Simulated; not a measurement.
# Polarisability and absorbance of two-dimensional PdS2 (model structure)

Wanted: the polarisability per area and the absorbance of a PdS2 (model structure) sheet. The cell was made here by substitution or stacking, whether or not such a phase is known.

Main program and level: unnamed code; DFT, PBE, plane-wave PAW, default files, scalar-relativistic, independent-particle optical response without local fields.

### 1. Starting point

The cell holds 3 atoms: 1 Pd and 2 S. Its edges and angles: a = 3.447 Å, b = 3.447 Å, c = 28.711 Å, α = 90.0°, β = 90.0°, γ = 60.0°. All Ni replaced by Pd in a single layer of NiS2. Vacuum lies along c. The height across the vacuum is the one that the program set for its solve, not the one typed.

### 2. Relaxation

The structure was built or cut out here, so it is relaxed before any spectrum is computed.

This step: DFT, PBE, plane-wave PAW, default files, scalar-relativistic, relaxation.

input.yaml reads:

```yaml
crystal:
  lattice:
    - [3.44739894, 0.0, 0.0]
    - [1.72369946, 2.98553506, 0.0]
    - [0.0, 0.0, 18.36015207]
  atoms:
    - { symbol: Pd, position: [0.33333333, 0.33333333, 0.5] }
    - { symbol: S, position: [0.0, 0.0, 0.56687165] }
    - { symbol: S, position: [0.66666667, 0.66666667, 0.43312835] }
  periodic: [true, true, false]
kpoints:
  mp_grid: { grid: [9, 9, 1] }
scf:
  occupations: { method: fermi_dirac, width: 0.05 }
hamiltonian:
  xc: pbe
  pseudopotentials: { kind: paw }
output:
  forces: true
  stress: true
relax:
  f_tol: 0.02
  max_steps: 50
  cell: {}
```

The run is started by

```
$ dft run input.yaml --threads 4 --pin off --max-ram 8192MiB --backend cpu --events-out ev --progress --plain --runs-dir out
```

Numbers of over 12 decimals in the logs are rounded to 6 here.

What it wrote:

```text
Warning: crystal.periodic: the lattice vector that does not repeat stood 0.000° off the slab's normal, 18.360 Å along it as the deck builds it. The run solves the slab on a vector along the normal, 28.711 Å long, with every atom where it was (on the deck's vector they left 15.90 Å outside them, and the widest stretch free of ions among them is 1.23 Å). A fractional position that the run reports is one of the run's ce [...]
crystal.periodic: the lattice vector that does not repeat stood 0.000° off the slab's normal, 18.360 Å along it as the deck builds it. The run solves the slab on a vector along the normal, 28.711 Å long, with every atom where it was (on the deck's vector they left 15.90 Å outside them, and the widest stretch free of ions among them is 1.23 Å). A fractional position that the run reports is one of the run's cell, which [...]
Engine: dft, x86_64-unknown-linux-gnu
Pseudopotentials: kind: paw
Pseudopotential: Pd, paw, valence charge 18, recommended cutoff 420 eV (normal), Pd.paw
Pseudopotential: S, paw, valence charge 6, recommended cutoff 420 eV (normal), S.paw
Functional definition: PBE
  parameter kappa = 0.804
  parameter beta = 0.066725
  exchange = pbe_x(kappa = kappa, mu = beta*pi^2/3)
  correlation = pbe_c(beta = beta)
Crystal: 3 atoms, lattice volume = 295.504 Å³
Basis set: ecut = 420 eV, 5723 PW (Γ), exchange–correlation on 48×48×384 points (8 copies of the dense FFT grid, shifted against one another)
Bands: 19, of which v1, the nominal top of the filled ones, is band 15 counted from 1 (14 counted from 0)
Symmetry: 12 space group operations
Space group: P-3m1 (ITA 164), of the structure as read, at distance tolerance 6.7e-5 Å
k-points: 12 of 81
Non-local potential: Pd, projectors of the file, l = 0: 2, l = 1: 2, l = 2: 2, l = 3: 1
Non-local potential: S, projectors of the file, l = 0: 2, l = 1: 2, l = 2: 2
PAW form: soft (Blöchl's): semilocal exchange-correlation on the pseudo side does not see the compensation charge
PAW one-centre angular grid: Pd, 590 points (default); XC on 64 Gauss nodes
PAW one-centre angular grid: S, 110 points (default); XC on 64 Gauss nodes
Initial density: superposition of atomic densities (neutral atoms: chi_scale 0, normalization atom), corrected by the library's trained network
Initial wavefunctions: pseudopotential atomic-orbital guess
Functional: x = pbe(κ = 0.804, μ = 0.219515), c = pbe(β = 0.066725)
SCF iter   1: F=—  HF=-8777.391107 eV  |F-HF|=—  |Δ(HF+E_count)|=         —  Δρ=1.34e-3  dr2=3.43e-3  ethr=1.77e-3  ⟨swp⟩=14.6  Hψ=2203  notcnv=0
preconditioner: auto → none  [insulator: Δε(μ)=1.298 eV  Ē_g=9.330 eV  σ=0.050 eV  W_gap=1.00  n_scr=16 (ndim 8)  ℏωp=10.1 eV  f_vac=0.782  D(μ)=0.00/eV (n_scr^D=0)  ε∞_Penn≈2.2]
SCF iter   2: F=—  HF=-8777.391774 eV  |F-HF|=—  |Δ(HF+E_count)|=   6.67e-4  Δρ=5.71e-4  dr2=7.99e-4  ethr=1.14e-5  ⟨swp⟩=3.5  Hψ=717  notcnv=0
SCF iter   3: F=—  HF=-8777.392623 eV  |F-HF|=—  |Δ(HF+E_count)|=   8.49e-4  Δρ=8.37e-4  dr2=3.48e-3  ethr=2.66e-6  ⟨swp⟩=3.8  Hψ=598  notcnv=0  recentre
SCF iter   4: F=—  HF=-8777.392080 eV  |F-HF|=—  |Δ(HF+E_count)|=   5.43e-4  Δρ=1.11e-4  dr2=1.52e-5  ethr=2.66e-6  ⟨swp⟩=2.4  Hψ=389  notcnv=0
SCF iter   5: F=—  HF=-8777.392075 eV  |F-HF|=—  |Δ(HF+E_count)|=   4.59e-6  Δρ=4.64e-5  dr2=2.50e-6  ethr=5.08e-8  ⟨swp⟩=3.6  Hψ=575  notcnv=0
SCF iter   6: F=—  HF=-8777.392084 eV  |F-HF|=—  |Δ(HF+E_count)|=   8.76e-6  Δρ=1.03e-5  dr2=3.10e-7  ethr=8.34e-9  ⟨swp⟩=2.9  Hψ=482  notcnv=0
SCF iter   7: F=-8777.392084 eV  HF=-8777.392084 eV  |F-HF|=4.26e-9  |Δ(HF+E_count)|=   8.77e-8  Δρ=1.49e-6  dr2=9.59e-9  ethr=3.33e-10  ⟨swp⟩=7.2  Hψ=1112  notcnv=0
SCF 1 converged in 7 iterations: F = -8777.392084 eV  dr2 = 9.59e-9
  greatest PAW one-centre occupation: 0.999 electrons in one spin orbital (limit 2), on the Pd atom at site 0 (counted from 0), in its partial waves of l = 0
relax step   1: F+E_penalty+E_count = -8777.39208418 eV  Δ(F+E_penalty+E_count) = +0.000e0 eV  max|allowed force component| = 8.924e-1 eV/Å  Δτ_max = 0.0000 Å  P = +5.756 N/m  Ω = 295.504 Å³  fix = [c, alpha, beta]  reactions: c +0.000 N/m  (7 SCF iters, dr2 threshold 1.00e-7 eV, accepted)
Crystal: 3 atoms, lattice volume = 307.469 Å³
Basis set: ecut = 420 eV, 5945 PW (Γ), exchange–correlation on 48×48×384 points (8 copies of the dense FFT grid, shifted against one another)
Initial density: handed on by an earlier stage of this run
Initial wavefunctions: those handed on with the density
iter 1 solved again at ethr=2.37e-4 eV; its pass at ethr=3.10e-3 eV (dr2=7.11e-2 eV) is discarded
SCF iter   1: F=—  HF=-8777.515329 eV  |F-HF|=—  |Δ(HF+E_count)|=         —  Δρ=3.79e-3  dr2=7.18e-2  ethr=2.37e-4  ⟨swp⟩=2.0  Hψ=1928  notcnv=0
preconditioner: auto → none  [insulator: Δε(μ)=1.152 eV  Ē_g=9.064 eV  σ=0.050 eV  W_gap=1.00  n_scr=16 (ndim 8)  ℏωp=9.9 eV  f_vac=0.782  D(μ)=0.00/eV (n_scr^D=0)  ε∞_Penn≈2.2]
SCF iter   2: F=—  HF=-8777.542448 eV  |F-HF|=—  |Δ(HF+E_count)|=   2.71e-2  Δρ=7.17e-3  dr2=2.50e-1  ethr=2.37e-4  ⟨swp⟩=3.8  Hψ=510  notcnv=0  defer=1  recentre
SCF iter   3: F=—  HF=-8777.503482 eV  |F-HF|=—  |Δ(HF+E_count)|=   3.90e-2  Δρ=9.52e-4  dr2=2.31e-3  ethr=2.37e-4  ⟨swp⟩=4.6  Hψ=652  notcnv=0  defer=1
SCF iter   4: F=—  HF=-8777.503357 eV  |F-HF|=—  |Δ(HF+E_count)|=   1.24e-4  Δρ=2.02e-4  dr2=4.97e-5  ethr=7.70e-6  ⟨swp⟩=2.8  Hψ=470  notcnv=0
SCF iter   5: F=—  HF=-8777.503358 eV  |F-HF|=—  |Δ(HF+E_count)|=   1.26e-6  Δρ=7.01e-5  dr2=6.54e-6  ethr=1.66e-7  ⟨swp⟩=3.3  Hψ=531  notcnv=0
SCF iter   6: F=—  HF=-8777.503361 eV  |F-HF|=—  |Δ(HF+E_count)|=   2.47e-6  Δρ=1.47e-5  dr2=5.20e-7  ethr=2.18e-8  ⟨swp⟩=2.9  Hψ=434  notcnv=0
SCF iter   7: F=-8777.503361 eV  HF=-8777.503361 eV  |F-HF|=4.13e-9  |Δ(HF+E_count)|=   2.46e-8  Δρ=3.46e-6  dr2=1.68e-8  ethr=1.00e-9  ⟨swp⟩=6.4  Hψ=1063  notcnv=0
SCF 2 converged in 7 iterations: F = -8777.503361 eV  dr2 = 1.68e-8
relax step   2: F+E_penalty+E_count = -8777.50336090 eV  Δ(F+E_penalty+E_count) = -1.113e-1 eV  max|allowed force component| = 8.235e-2 eV/Å  Δτ_max = 0.0261 Å  P = +1.152 N/m  Ω = 307.469 Å³  energy of the carried Pulay correction = -4.332e-4 eV  fix = [c, alpha, beta]  reactions: c +0.000 N/m  (7 SCF iters, dr2 threshold 3.00e-7 eV, accepted)
Crystal: 3 atoms, lattice volume = 313.102 Å³
Basis set: ecut = 420 eV, 6077 PW (Γ), exchange–correlation on 48×48×384 points (8 copies of the dense FFT grid, shifted against one another)
iter 1 solved again at ethr=3.42e-5 eV; its pass at ethr=3.10e-3 eV (dr2=1.03e-2 eV) is discarded
SCF iter   1: F=—  HF=-8777.511486 eV  |F-HF|=—  |Δ(HF+E_count)|=         —  Δρ=1.57e-3  dr2=1.09e-2  ethr=3.42e-5  ⟨swp⟩=2.3  Hψ=1872  notcnv=0
preconditioner: auto → none  [insulator: Δε(μ)=1.220 eV  Ē_g=8.986 eV  σ=0.050 eV  W_gap=1.00  n_scr=16 (ndim 8)  ℏωp=9.8 eV  f_vac=0.784  D(μ)=0.00/eV (n_scr^D=0)  ε∞_Penn≈2.2]
SCF iter   2: F=—  HF=-8777.515897 eV  |F-HF|=—  |Δ(HF+E_count)|=   4.41e-3  Δρ=2.83e-3  dr2=3.87e-2  ethr=3.42e-5  ⟨swp⟩=3.5  Hψ=532  notcnv=0  recentre
SCF iter   3: F=—  HF=-8777.509798 eV  |F-HF|=—  |Δ(HF+E_count)|=   6.10e-3  Δρ=4.79e-4  dr2=3.99e-4  ethr=3.42e-5  ⟨swp⟩=3.4  Hψ=526  notcnv=0
SCF iter   4: F=—  HF=-8777.509800 eV  |F-HF|=—  |Δ(HF+E_count)|=   2.24e-6  Δρ=1.22e-4  dr2=4.30e-5  ethr=1.33e-6  ⟨swp⟩=2.5  Hψ=509  notcnv=0
SCF iter   5: F=—  HF=-8777.509797 eV  |F-HF|=—  |Δ(HF+E_count)|=   3.31e-6  Δρ=5.26e-5  dr2=3.80e-6  ethr=1.43e-7  ⟨swp⟩=3.4  Hψ=473  notcnv=0
SCF iter   6: F=—  HF=-8777.509797 eV  |F-HF|=—  |Δ(HF+E_count)|=   1.61e-7  Δρ=3.23e-5  dr2=2.18e-6  ethr=1.27e-8  ⟨swp⟩=2.9  Hψ=476  notcnv=0
SCF iter   7: F=-8777.509796 eV  HF=-8777.509796 eV  |F-HF|=1.96e-7  |Δ(HF+E_count)|=   4.93e-7  Δρ=1.03e-5  dr2=2.12e-7  ethr=1.00e-9  ⟨swp⟩=4.9  Hψ=1233  notcnv=0
SCF 3 converged in 7 iterations: F = -8777.509796 eV  dr2 = 2.12e-7
relax step   3: F+E_penalty+E_count = -8777.50979593 eV  Δ(F+E_penalty+E_count) = -6.435e-3 eV  max|allowed force component| = 1.598e-2 eV/Å  Δτ_max = 0.0125 Å  P = +0.143 N/m  Ω = 313.102 Å³  energy of the carried Pulay correction = -6.313e-4 eV  fix = [c, alpha, beta]  reactions: c +0.000 N/m  (7 SCF iters, dr2 threshold 3.00e-7 eV, accepted)
[...]
relax step   4: F+E_penalty+E_count = -8777.50986704 eV  Δ(F+E_penalty+E_count) = -7.111e-5 eV  max|allowed force component| = 7.364e-4 eV/Å  Δτ_max = 0.0007 Å  P = +0.004 N/m  Ω = 313.770 Å³  energy of the carried Pulay correction = -6.546e-4 eV  fix = [c, alpha, beta]  reactions: c +0.000 N/m  (5 SCF iters, dr2 threshold 3.28e-8 eV, accepted)
Initial wavefunctions: pseudopotential atomic-orbital guess (no wavefunctions were taken with the density)
iter 1 solved again at ethr=1.93e-6 eV; its pass at ethr=3.10e-3 eV (dr2=5.78e-4 eV) is discarded
SCF iter   1: F=—  HF=-8777.508981 eV  |F-HF|=—  |Δ(HF+E_count)|=         —  Δρ=9.23e-5  dr2=1.01e-6  ethr=1.93e-6  ⟨swp⟩=4.3  Hψ=2889  notcnv=0
eigensolver tolerance schedule: the retry pair's looser diagonalisation over-reported the residual by 568.33 of it (diagonalisation noise at 0.55 of the residual, at the tolerance the schedule requests for it); recorded, not acted on — ethr = c·dr2/N_el stays at c = 1.0e-1
preconditioner: auto → none  [insulator: Δε(μ)=1.250 eV  Ē_g=8.957 eV  σ=0.050 eV  W_gap=1.00  n_scr=16 (ndim 8)  ℏωp=9.8 eV  f_vac=0.783  D(μ)=0.00/eV (n_scr^D=0)  ε∞_Penn≈2.2]
SCF iter   2: F=—  HF=-8777.509976 eV  |F-HF|=—  |Δ(HF+E_count)|=   9.94e-4  Δρ=4.58e-5  dr2=2.66e-7  ethr=3.38e-9  ⟨swp⟩=4.1  Hψ=679  notcnv=0
SCF iter   3: F=—  HF=-8777.510401 eV  |F-HF|=—  |Δ(HF+E_count)|=   4.25e-4  Δρ=1.59e-5  dr2=8.66e-7  ethr=8.86e-10  ⟨swp⟩=3.8  Hψ=577  notcnv=0  recentre
SCF iter   4: F=—  HF=-8777.510415 eV  |F-HF|=—  |Δ(HF+E_count)|=   1.40e-5  Δρ=6.18e-6  dr2=5.09e-8  ethr=8.86e-10  ⟨swp⟩=3.4  Hψ=489  notcnv=0
SCF iter   5: F=—  HF=-8777.510429 eV  |F-HF|=—  |Δ(HF+E_count)|=   1.44e-5  Δρ=1.89e-6  dr2=1.59e-9  ethr=1.70e-10  ⟨swp⟩=3.0  Hψ=370  notcnv=0
SCF iter   6: F=—  HF=-8777.510433 eV  |F-HF|=—  |Δ(HF+E_count)|=   3.61e-6  Δρ=2.31e-7  dr2=1.12e-10  ethr=5.29e-12  ⟨swp⟩=3.9  Hψ=564  notcnv=0
SCF iter   7: F=-8777.510433 eV  HF=-8777.510433 eV  |F-HF|=7.56e-9  |Δ(HF+E_count)|=   7.57e-8  Δρ=9.46e-8  dr2=1.45e-11  ethr=1.00e-12  ⟨swp⟩=9.7  Hψ=1485  notcnv=0
SCF 5 converged in 7 iterations: F = -8777.510433 eV  dr2 = 1.45e-11
relax step   5: F+E_penalty+E_count = -8777.51043299 eV  Δ(F+E_penalty+E_count) = -5.660e-4 eV  max|allowed force component| = 3.794e-4 eV/Å  Δτ_max = 0.0000 Å  P = +0.003 N/m  Ω = 313.770 Å³  fix = [c, alpha, beta]  reactions: c +0.000 N/m  stress off target by 2.51e-3 N/m on what of the cell is left free  SCF on the basis re-selected at this cell (its energy is not comparable with the rows above)  (7 SCF iters)
basis re-selected at this cell: Δ(F+E_penalty+E_count) = -5.660e-4 eV, ΔP = -0.001 N/m vs the last step (what re-selecting the basis moved, of the pressure what is left beyond the Pulay correction that the steps carried, after the strain that the cell walked since its last selection, with what the two solves' SCF thresholds leave and, on support functions, any second-order correction that the steps lacked; it is no m [...]
SCF converged after 7 iterations
Free energy (F): -8777.510433 eV
Harris-Foulkes:  -8777.510433 eV  (|F-HF|=7.56e-9)
Internal energy: -8777.510432 eV  (E = F + TS)
E sigma→0 (E₀):  -8777.510432 eV
Entropy (-TS):   -0.000001 eV (-0.000 meV/atom)
Fermi energy:    -5.724847 eV
--- Per-component energies (eV) ---
  E_band       = -763.954896
  E_kinetic    = 722.147112
  E_local      = -48320.713942  (includes V_loc(G=0)·N_el)
  E_nonlocal   = 272.198441
  E_hartree    = 23641.696004
  E_xc         = -361.525930
  E_vxc        = -384.693479  (∫ρ·V_xc dr)
  E_paw        = -4948.797499  (= ΣΔE_a)
  E_vpaw       = -336.285240  (= ΣTr[D̂ρ^β])
  E_aug_tail   = 0.000213  (compensation charges beyond the density's cutoff)
  E_ewald      = 20217.485169
  E_smearing   = -0.000001  (= −TS)
  E_closure    = -0.000000  (closes the sum)
  Σ components = -8777.510433   (vs F -8777.510433, Δ=0.00e0)
--- Forces (eV/Å), atoms counted from 1 ---
  atom   1  Pd     0.00000000     0.00000000     0.00000000
  atom   2  S     -0.00000000    -0.00000000     0.00037937
  atom   3  S      0.00000000    -0.00000000    -0.00037937
  max |Σ_I F_I| component: 9.25e-18 eV/Å
--- 2D stress c σ (N/m, compression-positive) ---
        0.002509       0.000000       0.000000
        0.000000       0.002509      -0.000000
        0.000000      -0.000000       0.000000
  P = ½ c Tr σ = 0.0025 N/m
--- Relaxed structure (4 steps of the walk, 4 accepted, 1 SCFs on fresh bases) ---
  F+E_penalty+E_count = -8777.51043299 eV   max|allowed force component| = 3.794e-4 eV/Å   (the final SCF, on the basis selected at the relaxed cell)
  cell:  # Å, volume = 313.7702 Å³
    - [3.552350, 5.949267703013664e-9, 0]
    - [1.776175, 3.076425, 0]
    - [0, 0, 28.711095]
  atoms:
    - { symbol: Pd, position: [0.333333, 0.333333, 0.319740] }
    - { symbol: S, position: [0, 0, 0.362953] }
    - { symbol: S, position: [0.666667, 0.666667, 0.276526] }
```

It took 2.1 s on 4 threads of AMD EPYC 9R45, shared host; peak memory 0.61 GiB; 7 s of CPU time.

With the open boundary the program solves in a cell lengthened to 28.7 Å along the normal; volumes below are of that cell.

The steps of the relaxation:

| step | energy less that of the first step (eV) | largest force component (eV/Å) | volume (Å³) |
| --- | --- | --- | --- |
| 1 | 0.0000 | 0.8924 | 295.50 |
| 2 | -0.1113 | 0.0824 | 307.47 |
| 3 | -0.1177 | 0.0160 | 313.10 |
| 4 | -0.1178 | 0.0007 | 313.77 |
| 5* | -0.1183 | 0.0004 | 313.77 |

Relaxation steps marked * repeat the geometry before them on a plane-wave basis chosen anew for their cell, so energy and pressure can jump there.

Forces are held to the 12 operations that the run works with; a distortion that breaks them can't arise in this run.

| cell as run | before | after | change |
| --- | --- | --- | --- |
| a (Å) | 3.447 | 3.552 | +3.0 % |
| b (Å) | 3.447 | 3.552 | +3.0 % |

The atoms that moved most (Å, along periodic axes as changes of fractional coordinates times the final cell, across vacuum about the mean position):

| atom | dx | dy | dz | length |
| --- | --- | --- | --- | --- |
| S2 | 0.000 | 0.000 | 0.013 | 0.013 |
| S3 | 0.000 | 0.000 | -0.013 | 0.013 |

The relaxed structure:

```xyz
3
Lattice="3.5523 0.0000 0.0000 1.7762 3.0764 0.0000 0.0000 0.0000 28.7111" Properties=species:S:1:pos:R:3
Pd    1.7762    1.0255    9.1801
S     0.0000    0.0000   10.4208
S     3.5523    2.0509    7.9394
```

The relaxation ends with a largest force component of 3.8e-4 eV/Å.

### 3. Ground state and bands

The self-consistent density comes first; it also tells whether there is a gap, which decides the occupations and the need for a Drude term.

This step: DFT, PBE, plane-wave PAW, default files, scalar-relativistic, ground state.

The cell differs from the one that the last finished run ended in (c 28.711 → 17.480 Å).

input.yaml reads:

```yaml
crystal:
  lattice:
    - [3.5523495033, 5.9e-09, 0.0]
    - [1.7761747465, 3.076424916, 0.0]
    - [0.0, 0.0, 17.48]
  atoms:
    - { symbol: Pd, position: [0.3333333333, 0.3333333333, 0.5] }
    - { symbol: S, position: [0.0, 0.0, 0.5709787836] }
    - { symbol: S, position: [0.6666666667, 0.6666666667, 0.4290212164] }
kpoints:
  mp_grid: { grid: [9, 9, 1] }
  band_path:
    path:
      - [0.0, 0.0, 0.0]
      - [0.0, -0.5, 0.0]
      - [0.33333333, -0.33333333, 0.0]
      - [0.0, 0.0, 0.0]
    npoints: 20
scf:
  occupations: { method: fermi_dirac, width: 0.05 }
  n_extra_bands: 7
hamiltonian:
  xc: pbe
  pseudopotentials: { kind: paw }
output:
  forces: true
  stress: true
  populations: true
  write_bands: true
```

What it wrote:

```text
[...]
Crystal: 3 atoms, lattice volume = 191.031 Å³
Basis set: ecut = 420 eV, 3689 PW (Γ), exchange–correlation on 48×48×240 points (8 copies of the dense FFT grid, shifted against one another)
Bands: 22, of which v1, the nominal top of the filled ones, is band 15 counted from 1 (14 counted from 0)
Symmetry: 12 space group operations
[...]
k-points: 12 of 81
[...]
SCF iter   1: F=—  HF=-8777.509502 eV  |F-HF|=—  |Δ(HF+E_count)|=         —  Δρ=1.75e-3  dr2=4.24e-3  ethr=1.77e-3  ⟨swp⟩=8.8  Hψ=1709  notcnv=0
[...]
SCF iter   7: F=-8777.510432 eV  HF=-8777.510432 eV  |F-HF|=3.56e-8  |Δ(HF+E_count)|=   5.39e-7  Δρ=4.19e-6  dr2=5.45e-8  ethr=3.33e-10  ⟨swp⟩=11.5  Hψ=1532  notcnv=0
SCF 1 converged in 7 iterations: F = -8777.510432 eV  dr2 = 5.45e-8
[...]
NSCF: frozen V_eff on 61 k-points
SCF converged after 7 iterations
Free energy (F): -8777.510432 eV
[...]
Internal energy: -8777.510431 eV  (E = F + TS)
E sigma→0 (E₀):  -8777.510431 eV
Entropy (-TS):   -0.000001 eV (-0.000 meV/atom)
Fermi energy:    -1.295805 eV
[...]
--- Forces (eV/Å), atoms counted from 1 ---
  atom   1  Pd     0.00000000     0.00000000     0.00000000
  atom   2  S     -0.00000000    -0.00000000     0.00040489
  atom   3  S      0.00000000     0.00000000    -0.00040489
  max |Σ_I F_I| component: 4.63e-18 eV/Å
--- Stress (GPa, compression-positive) ---
        0.001522       0.000000      -0.000000
        0.000000       0.001522      -0.000000
       -0.000000      -0.000000       0.000851
  P = ⅓ Tr σ = 0.0013 GPa (0.013 kbar)
--- Band table (eV; the first three rows and the last of 12) ---
  k-point 0: bands = [... 11 lower, -2.8213, -2.4475, -1.9307, -1.9307, 0.6396, 0.6396, 3.6851, 4.0446, ... 3 higher]
  k-point 1: bands = [... 11 lower, -3.1296, -2.2486, -2.0540, -1.9525, 0.0557, 0.4991, 3.9535, 4.2535, ... 3 higher]
  k-point 2: bands = [... 11 lower, -3.6567, -2.4071, -2.1926, -2.0336, -0.6808, 0.3293, 4.5210, 4.7448, ... 3 higher]
  k-point 11: bands = [... 11 lower, -4.4913, -3.9520, -2.9531, -2.9531, -0.3379, -0.3379, 5.8671, 7.0940, ... 3 higher]
--- Löwdin populations: 3 sites ---
  site symbol       q [e]
     0     Pd     16.7950
     1      S      6.4637
     2      S      6.4637
  spilling = 0.009253 (of n_electrons = 30.000000)
```

The job ended after 0.86 s (4 threads; peak memory 0.5 GiB; 2.9 s of CPU time).

The column dr2 measures how far the density is from self-consistency, as an energy; F and HF (Harris–Foulkes) agree once it is small.

This step gave:

| Quantity | Value |
| --- | --- |
| free energy | -8777.5104 eV |
| Fermi energy | -1.296 eV |
| gap by band count | 1.250 eV |
| electrons | 30 |
| symmetry operations | 12 |
| gap on the path | 1.246 eV |
| least direct gap on the path | 1.354 eV |

There is a gap, 1.25 eV on the path, so no carriers' term is needed.

The electronic bands at the labelled points (eV, zero at the Fermi level; v1 is the highest filled band, c1 the lowest empty one):

| point | v4 | v3 | v2 | v1 | c1 | c2 | c3 | c4 |
| --- | --- | --- | --- | --- | --- | --- | --- | --- |
| Γ | -1.53 | -1.15 | -0.64 | -0.64 | 1.94 | 1.94 | 4.98 | 5.34 |
| halfway | -2.45 | -1.27 | -1.01 | -0.81 | 0.62 | 1.61 | 5.90 | 6.21 |
| M | -3.00 | -2.32 | -2.30 | -1.87 | 1.46 | 1.74 | 5.63 | 6.41 |
| halfway | -3.02 | -2.89 | -1.75 | -1.61 | 1.10 | 1.33 | 6.43 | 7.42 |
| K | -3.20 | -2.66 | -1.66 | -1.66 | 0.96 | 0.96 | 7.16 | 8.39 |
| halfway | -2.61 | -1.46 | -1.39 | -0.67 | 0.98 | 1.01 | 6.37 | 6.38 |
| Γ | -1.53 | -1.15 | -0.64 | -0.64 | 1.94 | 1.94 | 4.98 | 5.34 |

(Part 1 of 2 ends here.)

[Logs are printed without paths, hosts, clocks, repeated set-up lines and the standing remarks that a program may print on its own settings, such as how far it seeks lower states.]

[Hosts, paths, dates, database ids (printed as entryN), source tags and the programs' standing remarks are cut or masked in the printed files.]
